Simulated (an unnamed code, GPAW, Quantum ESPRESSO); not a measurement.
# Angle-resolved view of monolayer VCl2O, part 6 of 9

How far below the vacuum do the levels of monolayer VCl2O lie, and where along the normal do they sit?

unnamed code, Quantum ESPRESSO 7.5 and GPAW 26.7.0; DFT, LDA+U, plane-wave PAW, default files, scalar-relativistic (the session's first sound run).

So far, ionisation potential, upper face (eV): step 3 (relaxing the atoms, LDA+U) 7.66; step 4 (layer-resolved bands, DOS and potential, LDA+U) 7.65; step 5 (with PBEsol, PBEsol+U) 7.55; step 7 (Quantum ESPRESSO: planar potential) 7.63.

### 8. Projected DOS and spectra

Level of this step: DFT, LDA+U, plane waves, ultrasoft GBRV pseudopotentials, scalar-relativistic (Quantum ESPRESSO).

projwfc.x splits the states by atom and shell, which the spectra need, since each shell has its own cross section.

projwfc.in reads:

```
&projwfc
  prefix = 'pes'
  outdir = './tmp'
  filpdos = 'pes'
  ngauss = 0
  degauss = 0.00882
  DeltaE = 0.05
  Emin = -33.15
  Emax = 8.85
/
```

On the command line:

```sh
> OMP_NUM_THREADS=1 mpirun -n 4 projwfc.x -in projwfc.in > projwfc.out
```

Output:

```text
[banner, memory and clock lines left out]
Program PROJWFC v.7.5 starts

          URL

     ./tmp/pes.save/

     IMPORTANT: XC functional enforced from input :
     Exchange-correlation= PZ
                           (   1   1   0   0   0   0   0)
     Any further DFT definition will be discarded
     Please, verify this is what you really want

     Check: negative core charge=   -0.000001

     negative rho (up, down):  1.573E-02 1.682E-02

     Gaussian broadening (read from input): ngauss,degauss=   0    0.008820

     Calling projwave ....
     one sub-group per band group will be used

     linear algebra parallelized on   4 procs

  Problem Sizes
  natomwfc =           22
  nx       =           11
  nbnd     =           25
  nkstot   =           50
  npwx     =         1647
  nkb      =           67

     Atomic states used for projection
     (read from pseudopotential files):

     state #   1: atom   1 (Cl ), wfc  1 (l=0 m= 1)
     state #   2: atom   1 (Cl ), wfc  2 (l=1 m= 1)
     state #   3: atom   1 (Cl ), wfc  2 (l=1 m= 2)
     state #   4: atom   1 (Cl ), wfc  2 (l=1 m= 3)
     state #   5: atom   2 (V  ), wfc  1 (l=0 m= 1)
     state #   6: atom   2 (V  ), wfc  2 (l=1 m= 1)
     state #   7: atom   2 (V  ), wfc  2 (l=1 m= 2)
     state #   8: atom   2 (V  ), wfc  2 (l=1 m= 3)
     state #   9: atom   2 (V  ), wfc  3 (l=0 m= 1)
     state #  10: atom   2 (V  ), wfc  4 (l=2 m= 1)
     state #  11: atom   2 (V  ), wfc  4 (l=2 m= 2)
     state #  12: atom   2 (V  ), wfc  4 (l=2 m= 3)
     state #  13: atom   2 (V  ), wfc  4 (l=2 m= 4)
     state #  14: atom   2 (V  ), wfc  4 (l=2 m= 5)
     state #  15: atom   3 (O  ), wfc  1 (l=0 m= 1)
     state #  16: atom   3 (O  ), wfc  2 (l=1 m= 1)
     state #  17: atom   3 (O  ), wfc  2 (l=1 m= 2)
     state #  18: atom   3 (O  ), wfc  2 (l=1 m= 3)
     state #  19: atom   4 (Cl ), wfc  1 (l=0 m= 1)
     state #  20: atom   4 (Cl ), wfc  2 (l=1 m= 1)
     state #  21: atom   4 (Cl ), wfc  2 (l=1 m= 2)
     state #  22: atom   4 (Cl ), wfc  2 (l=1 m= 3)

 k =   0.0000000000  0.0000000000  0.0000000000
==== e(   1) =   -67.86454 eV ====
     psi = 0.984*[#   5]+0.004*[#  15]+0.003*[#   2]+0.003*[#  20]+0.002*[#   9]
          +0.002*[#  17]
    |psi|^2 = 1.000
==== e(   2) =   -42.34917 eV ====
     psi = 0.963*[#   7]+0.032*[#  17]+0.004*[#  15]
    |psi|^2 = 1.000
==== e(   3) =   -41.89916 eV ====
     psi = 0.992*[#   6]+0.003*[#  16]+0.001*[#   1]+0.001*[#  19]+0.001*[#   2]
          +0.001*[#  20]
    |psi|^2 = 1.000
==== e(   4) =   -41.87504 eV ====
     psi = 0.995*[#   8]+0.002*[#  18]+0.002*[#   4]+0.002*[#  22]
    |psi|^2 = 1.000
==== e(   5) =   -20.85855 eV ====
     psi = 0.701*[#  15]+0.170*[#   9]+0.065*[#  13]+0.028*[#  10]+0.009*[#   1]
          +0.009*[#  19]+0.007*[#   5]+0.004*[#   7]+0.002*[#   2]+0.002*[#  20]

    |psi|^2 = 0.998
==== e(   6) =   -17.77731 eV ====
     psi = 0.377*[#   1]+0.377*[#  19]+0.128*[#   9]+0.056*[#  15]+0.045*[#  13]
          +0.011*[#  10]+0.001*[#   2]+0.001*[#  20]+0.001*[#   5]
    |psi|^2 = 0.999
==== e(   7) =   -17.43734 eV ====
     psi = 0.491*[#   1]+0.491*[#  19]+0.012*[#  16]+0.003*[#   6]
    |psi|^2 = 0.998
==== e(   8) =    -8.12309 eV ====
     psi = 0.279*[#   2]+0.279*[#  20]+0.228*[#  13]+0.129*[#  10]+0.021*[#   9]
          +0.018*[#   1]+0.018*[#  19]+0.014*[#  17]+0.003*[#   5]+0.001*[#  15]

    |psi|^2 = 0.992
==== e(   9) =    -6.33593 eV ====
     psi = 0.375*[#  12]+0.310*[#   4]+0.310*[#  22]
    |psi|^2 = 0.995
==== e(  10) =    -6.31049 eV ====
     psi = 0.709*[#  17]+0.108*[#   3]+0.108*[#  21]+0.032*[#  10]+0.025*[#   7]
          +0.002*[#  15]+0.002*[#   5]
    |psi|^2 = 0.988
==== e(  11) =    -6.09681 eV ====
     psi = 0.661*[#  16]+0.121*[#   2]+0.121*[#  20]+0.061*[#  11]+0.007*[#   3]
          +0.007*[#  21]+0.005*[#   1]+0.005*[#  19]+0.004*[#   6]
    |psi|^2 = 0.992
==== e(  12) =    -5.88269 eV ====
     psi = 0.620*[#  18]+0.170*[#   4]+0.170*[#  22]+0.024*[#  14]+0.005*[#   8]

    |psi|^2 = 0.988
==== e(  13) =    -5.16596 eV ====
     psi = 0.254*[#   2]+0.254*[#  20]+0.201*[#  11]+0.119*[#   3]+0.119*[#  21]
          +0.050*[#  16]
    |psi|^2 = 0.997
==== e(  14) =    -4.76073 eV ====
     psi = 0.581*[#  10]+0.108*[#   3]+0.108*[#  21]+0.065*[#   2]+0.065*[#  20]
          +0.018*[#   9]+0.015*[#  13]+0.009*[#   1]+0.009*[#  17]+0.009*[#  19]
          +0.002*[#  15]
    |psi|^2 = 0.990
==== e(  15) =    -4.70571 eV ====
     psi = 0.277*[#   3]+0.277*[#  21]+0.191*[#  16]+0.111*[#   2]+0.111*[#  20]
          +0.026*[#  11]
    |psi|^2 = 0.995
==== e(  16) =    -4.50717 eV ====
     psi = 0.290*[#   4]+0.290*[#  22]+0.236*[#  18]+0.180*[#  14]
    |psi|^2 = 0.996
[...]
psi = 0.261*[#   3]+0.261*[#  21]+0.188*[#  17]+0.076*[#  10]+0.068*[#   2]
          +0.068*[#  20]+0.061*[#  13]+0.007*[#  15]+0.003*[#   7]+0.001*[#   5]

[...]
psi = 0.792*[#  14]+0.132*[#  18]+0.035*[#   4]+0.035*[#  22]
[...]
psi = 0.705*[#  11]+0.096*[#   3]+0.096*[#  21]+0.069*[#  16]+0.011*[#   2]
          +0.011*[#  20]+0.002*[#   1]+0.002*[#  19]
[...]
psi = 0.610*[#  12]+0.189*[#   4]+0.189*[#  22]
[...]
psi = 0.532*[#  13]+0.115*[#  10]+0.067*[#  15]+0.057*[#   2]+0.057*[#  20]
          +0.035*[#  17]+0.032*[#   9]+0.020*[#   3]+0.020*[#  21]+0.020*[#   1]
          +0.020*[#  19]+0.001*[#   7]
[...]
psi = 0.178*[#   9]+0.046*[#  15]+0.020*[#  13]+0.018*[#   1]+0.018*[#  19]
          +0.004*[#   2]+0.004*[#  20]+0.001*[#  10]
[...]
psi = 0.001*[#  16]
[...]
psi = 0.129*[#   9]+0.030*[#  15]+0.013*[#   1]+0.013*[#  19]+0.008*[#  13]
          +0.003*[#   2]+0.003*[#  20]+0.002*[#  10]
[...]
psi = 0.004*[#  16]+0.001*[#  11]
[...]
k =   0.0000000000  0.1343116381  0.0000000000
[...]
+0.001*[#   9]
[...]
psi = 0.963*[#   7]+0.031*[#  17]+0.004*[#  15]
[...]
psi = 0.992*[#   6]+0.003*[#  16]+0.001*[#   1]
[...]
psi = 0.993*[#   8]+0.002*[#  18]+0.001*[#   4]+0.001*[#  22]
[...]
+0.008*[#  19]+0.007*[#   5]+0.004*[#   7]+0.002*[#   2]+0.002*[#  20]

[...]
+0.010*[#  10]+0.002*[#   2]+0.002*[#  20]
[...]
+0.020*[#   9]+0.017*[#   1]+0.017*[#  19]+0.013*[#  17]+0.004*[#   4]
          +0.004*[#  22]+0.002*[#   5]+0.002*[#   8]
[...]
+0.012*[#  20]+0.002*[#  11]+0.001*[#   6]
[...]
k =   0.1250000000  0.2686232761  0.0000000000
[...]
psi = 0.964*[#   7]+0.027*[#  17]+0.007*[#  15]
[...]
psi = 0.003*[#  12]
[...]
k =   0.1250000000  0.4029349142  0.0000000000
[...]
psi = 0.002*[#  12]
[...]
psi = 0.002*[#  13]+0.001*[#  10]
[...]
k =   0.1250000000 -0.5372465522  0.0000000000
[...]
psi = 0.002*[#  12]
[...]
k =   0.2500000000  0.0000000000  0.0000000000
[...]
psi = 0.005*[#  11]+0.001*[#  16]
[...]
psi = 0.007*[#  11]+0.004*[#  16]
[...]
k =   0.2500000000  0.1343116381  0.0000000000
[...]
psi = 0.003*[#  11]+0.002*[#  12]
[...]
k =   0.2500000000  0.2686232761  0.0000000000
[...]
psi = 0.003*[#  12]+0.001*[#  11]
[...]
psi = 0.002*[#  11]
[...]
k =   0.2500000000  0.4029349142  0.0000000000
[...]
psi = 0.003*[#  12]
[...]
k =   0.2500000000 -0.5372465522  0.0000000000
[...]
k =   0.3750000000  0.0000000000  0.0000000000
[...]
psi = 0.006*[#  11]
[...]
psi = 0.002*[#  11]+0.002*[#  16]
[...]
k =   0.3750000000  0.1343116381  0.0000000000
[...]
psi = 0.004*[#  11]+0.001*[#  12]
[...]
psi = 0.006*[#   9]+0.003*[#  13]
[...]
k =   0.3750000000  0.2686232761  0.0000000000
[...]
psi = 0.003*[#  11]+0.002*[#  12]
[...]
psi = 0.002*[#   9]
[...]
k =   0.3750000000  0.4029349142  0.0000000000
[...]
k =   0.3750000000 -0.5372465522  0.0000000000
[...]
psi = 0.002*[#  16]+0.001*[#  11]
[...]
k =  -0.5000000000  0.0000000000  0.0000000000
[...]
[... cut ...]
|^2 = 0.990
[...]
psi = 0.485*[#   3]+0.485*[#  21]+0.013*[#   2]+0.013*[#  20]
[...]
psi = 0.879*[#  11]+0.079*[#  16]+0.015*[#   4]+0.015*[#  22]
[...]
psi = 0.002*[#  18]+0.002*[#   2]+0.002*[#  20]
[...]
psi = 0.005*[#  12]
[...]
k =   0.1250000000  0.0000000000  0.0000000000
[...]
psi = 0.962*[#   7]+0.029*[#  17]+0.007*[#  15]
[...]
psi = 0.995*[#   8]+0.002*[#  18]+0.002*[#   4]+0.002*[#  22]
[...]
+0.002*[#  15]+0.001*[#   3]+0.001*[#  21]
[...]
+0.002*[#   9]+0.001*[#   1]+0.001*[#  19]
[...]
psi = 0.343*[#   4]+0.343*[#  22]+0.309*[#  12]
[...]
psi = 0.844*[#  14]+0.119*[#  18]+0.014*[#   4]+0.014*[#  22]
[...]
+0.006*[#  20]+0.001*[#   1]+0.001*[#  19]
[...]
psi = 0.671*[#  12]+0.157*[#   4]+0.157*[#  22]
[...]
+0.008*[#  19]+0.001*[#   3]+0.001*[#  21]
[...]
psi = 0.004*[#  11]+0.001*[#  16]
[...]
psi = 0.005*[#  11]+0.003*[#  16]
[...]
k =   0.1250000000  0.1343116381  0.0000000000
[...]
psi = 0.962*[#   7]+0.029*[#  17]+0.007*[#  15]
[...]
psi = 0.993*[#   8]+0.002*[#  18]+0.001*[#   4]+0.001*[#  22]
[...]
+0.009*[#  10]+0.002*[#   2]+0.002*[#  20]
[...]
+0.003*[#  19]+0.003*[#  20]
[...]
+0.027*[#  11]+0.020*[#   4]+0.020*[#  22]+0.003*[#  12]
[...]
+0.009*[#   2]+0.009*[#  20]+0.002*[#   1]+0.002*[#  19]
[...]
+0.002*[#  17]+0.001*[#   9]
[...]
+0.013*[#  22]+0.009*[#   3]+0.009*[#  21]+0.002*[#   7]
[...]
+0.006*[#  17]+0.001*[#  18]
[...]
psi = 0.004*[#  12]+0.002*[#  11]
[...]
+0.004*[#  17]+0.002*[#   2]+0.002*[#  20]+0.001*[#  18]
[...]
psi = 0.003*[#  11]+0.001*[#  12]+0.001*[#  16]
[...]
k =   0.1250000000  0.2686232761  0.0000000000
[...]
+0.002*[#   2]+0.002*[#  20]
[...]
psi = 0.962*[#   7]+0.029*[#  17]+0.007*[#  15]
[...]
psi = 0.991*[#   6]+0.002*[#  16]+0.002*[#   4]+0.002*[#  22]
[...]
+0.002*[#   4]+0.002*[#  22]
[...]
+0.004*[#  19]+0.002*[#   5]+0.002*[#   8]
[...]
+0.006*[#  19]+0.005*[#   5]
[...]
+0.006*[#  19]
[...]
+0.001*[#  19]
[...]
+0.005*[#  15]+0.005*[#  13]
[...]
+0.033*[#   4]+0.033*[#  22]+0.022*[#  11]
[...]
+0.015*[#  13]+0.003*[#   9]+0.001*[#   2]+0.001*[#  20]
[...]
+0.001*[#  19]
[...]
+0.017*[#   4]+0.017*[#  22]+0.005*[#  18]+0.002*[#   9]
[...]
+0.002*[#  16]
[...]
+0.008*[#  19]+0.006*[#   3]+0.006*[#  21]+0.002*[#   7]
[...]
+0.001*[#   2]+0.001*[#  20]
[...]
psi = 0.005*[#  12]
[...]
+0.001*[#   4]+0.001*[#  13]+0.001*[#  14]+0.001*[#  22]
[...]
k =   0.1250000000  0.4029349142  0.0000000000
[...]
psi = 0.979*[#   5]+0.005*[#  15]+0.005*[#  17]+0.004*[#   4]+0.004*[#  22]
          +0.002*[#   9]
[...]
psi = 0.963*[#   7]+0.028*[#  17]+0.007*[#  15]
[...]
psi = 0.988*[#   8]+0.003*[#   2]+0.003*[#  20]+0.003*[#  18]+0.001*[#   1]
          +0.001*[#  19]
[...]
psi = 0.991*[#   6]+0.003*[#   4]+0.003*[#  22]+0.002*[#  16]
    |psi|^2 = 1.000
==== e(   5) =   -20.66858 eV ====
     psi = 0.793*[#  15]+0.090*[#   9]+0.075*[#  13]+0.022*[#  10]+0.007*[#   7]
[...]
|psi|^2 = 0.999
==== e(   6) =   -17.41076 eV ====
     psi = 0.463*[#   1]+0.463*[#  19]+0.033*[#   9]+0.008*[#  18]+0.008*[#  15]
          +0.007*[#  13]+0.004*[#   8]+0.004*[#   2]+0.004*[#  20]+0.001*[#  10]
          +0.001*[#  14]
    |psi|^2 = 0.999
==== e(   7) =   -17.24854 eV ====
     psi = 0.466*[#   1]+0.466*[#  19]+0.063*[#  12]+0.001*[#  16]
    |psi|^2 = 1.000
==== e(   8) =    -7.58680 eV ====
     psi = 0.314*[#   4]+0.314*[#  22]+0.084*[#  17]+0.079*[#  18]+0.077*[#  10]
          +0.065*[#   9]+0.022*[#  13]+0.007*[#  14]+0.006*[#   2]+0.006*[#  20]
          +0.004*[#   7]+0.002*[#   3]+0.002*[#  21]+0.002*[#  15]+0.002*[#   5]
          +0.001*[#   1]+0.001*[#   8]+0.001*[#  19]
    |psi|^2 = 0.990
==== e(   9) =    -7.40678 eV ====
     psi = 0.313*[#   4]+0.313*[#  22]+0.297*[#  16]+0.031*[#  12]+0.018*[#  11]
          +0.007*[#   6]+0.004*[#   2]+0.004*[#  20]+0.002*[#   3]+0.002*[#  21]

    |psi|^2 = 0.991
==== e(  10) =    -7.36261 eV ====
     psi = 0.352*[#  18]+0.204*[#   2]+0.204*[#  20]+0.042*[#  17]+0.039*[#  14]
          +0.029*[#  13]+0.026*[#   9]+0.016*[#   1]+0.016*[#  19]+0.014*[#   3]
          +0.014*[#  21]+0.013*[#   4]+0.013*[#  22]+0.005*[#   8]+0.003*[#  10]
          +0.002*[#   7]
    |psi|^2 = 0.993
==== e(  11) =    -6.41332 eV ====
     psi = 0.662*[#  17]+0.053*[#   4]+0.053*[#  22]+0.035*[#  13]+0.025*[#  10]
          +0.024*[#   3]+0.024*[#  21]+0.021*[#   2]+0.021*[#  20]+0.019*[#   7]
          +0.016*[#  15]+0.010*[#  14]+0.010*[#  18]+0.009*[#   9]+0.005*[#   5]

    |psi|^2 = 0.991
==== e(  12) =    -5.95970 eV ====
     psi = 0.282*[#   2]+0.282*[#  20]+0.189*[#  16]+0.
```

Numbers from this step:

* gap from the DOS mesh: 1.677 eV
* share of occupied states in no projected shell: 0.0044 of the occupied states in the window

[end of part 6 of 9]

[Logs are printed without paths, hosts, clocks, repeated set-up lines and the standing remarks that a program may print on its own settings, such as how far it seeks lower states.]

[Hosts, paths, dates, database ids (printed as entryN), source tags and the programs' standing remarks are cut or masked in the printed files.]

[Maps of the electrostatic potential energy from the unnamed code leave out the sawtooth potential of an applied field or a dipole correction, so their vacuum need not be flat; work functions include it.]
